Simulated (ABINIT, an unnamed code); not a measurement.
CsCdF3 (Pm-3m), treated twice.

```cif
data_structure
_symmetry_space_group_name_H-M 'P 1'
_symmetry_Int_Tables_number 1
_cell_length_a 4.4868
_cell_length_b 4.4868
_cell_length_c 4.4868
_cell_angle_alpha 90.000
_cell_angle_beta 90.000
_cell_angle_gamma 90.000
_cell_volume 90.33
loop_
_atom_site_label
_atom_site_type_symbol
_atom_site_fract_x
_atom_site_fract_y
_atom_site_fract_z
_atom_site_occupancy
Cs1 Cs 0.00000 0.00000 0.00000 1
Cd2 Cd 0.50000 0.50000 0.50000 1
F3 F 0.00000 0.50000 0.50000 1
F4 F 0.50000 0.00000 0.50000 1
F5 F 0.50000 0.50000 0.00000 1
```

The cell and positions are those that the Materials Project relaxed with its own functionals (PBE, PBE+U or r2SCAN), kept fixed. Spin-orbit coupling is left out unless a run names it.

The first (ABINIT, G0W0 on LDA, norm-conserving files, 2×2×2 mesh, 84 bands, screening to 114.3 eV, Godby-Needs plasmon pole) moved the gap on the mesh from 3.08 eV to 6.33 eV.

What gap does the second give (ABINIT, G0W0 on LDA, norm-conserving files, 2×2×2 mesh, 171 bands, screening to 176.9 eV, Godby-Needs plasmon pole)?

6.03 eV, that is −0.30 eV from the first. More bands and a higher cutoff deepen the correlation part, unequally for the two edges.

In the G0W0 run levels were corrected at 2 k points alone, so a gap called «on the mesh» is the least over those, and an edge elsewhere would be missed.

The 2×2×2 mesh is coarse for this cell, which bears on the long-range parts of exchange and screening.

Wall times in the study that this comes from, which may hold more runs than are used here (ABINIT, LDA, CsCdF3, 5 atoms, cutoff 47 Ha), all on 4 MPI ranks of Arm Neoverse V2, shared host:

| run | k-mesh | bands | screening cutoff | frequencies | wall time |
| --- | --- | --- | --- | --- | --- |
| SCF | 6×6×6 | – | – | – | 88 s |
| states at fixed density | 2×2×2 | 187 | – | – | 91 s |
| screening | 2×2×2 | 84 | 4.2 Ha | plasmon pole | 18 s |
| G0W0 self-energy | 2×2×2 | 84 | 4.2 Ha | plasmon pole | 6.6 s |
| screening | 2×2×2 | 171 | 6.5 Ha | plasmon pole | 47 s |
| G0W0 self-energy | 2×2×2 | 171 | 6.5 Ha | plasmon pole | 20 s |

Each time is that of one step. Some steps read the files of earlier runs, which need not all be listed here.

[Paths, hosts, dates, memory and timing lines, banners, echoed tables and standing remarks are left out of the program output.]

[Logs are printed without paths, hosts, clocks, repeated set-up lines and the standing remarks that a program may print on its own settings, such as how far it seeks lower states.]

[Runs of the session that timed out or met a known fault of the program may be left out.]

[Hosts, paths, dates, database ids (printed as entryN), source tags and the programs' standing remarks are cut or masked in the printed files.]

[G0W0 gaps are taken among the corrected bands and points alone; a level outside them can change the order at an edge.]

[Where the unnamed code stands beside ABINIT at settings called matched, ABINIT's density can come from a denser mesh and the files from another edition; pairs whose starting gaps differed by over 0.03 eV were left out, so agreement reads better than it is.]
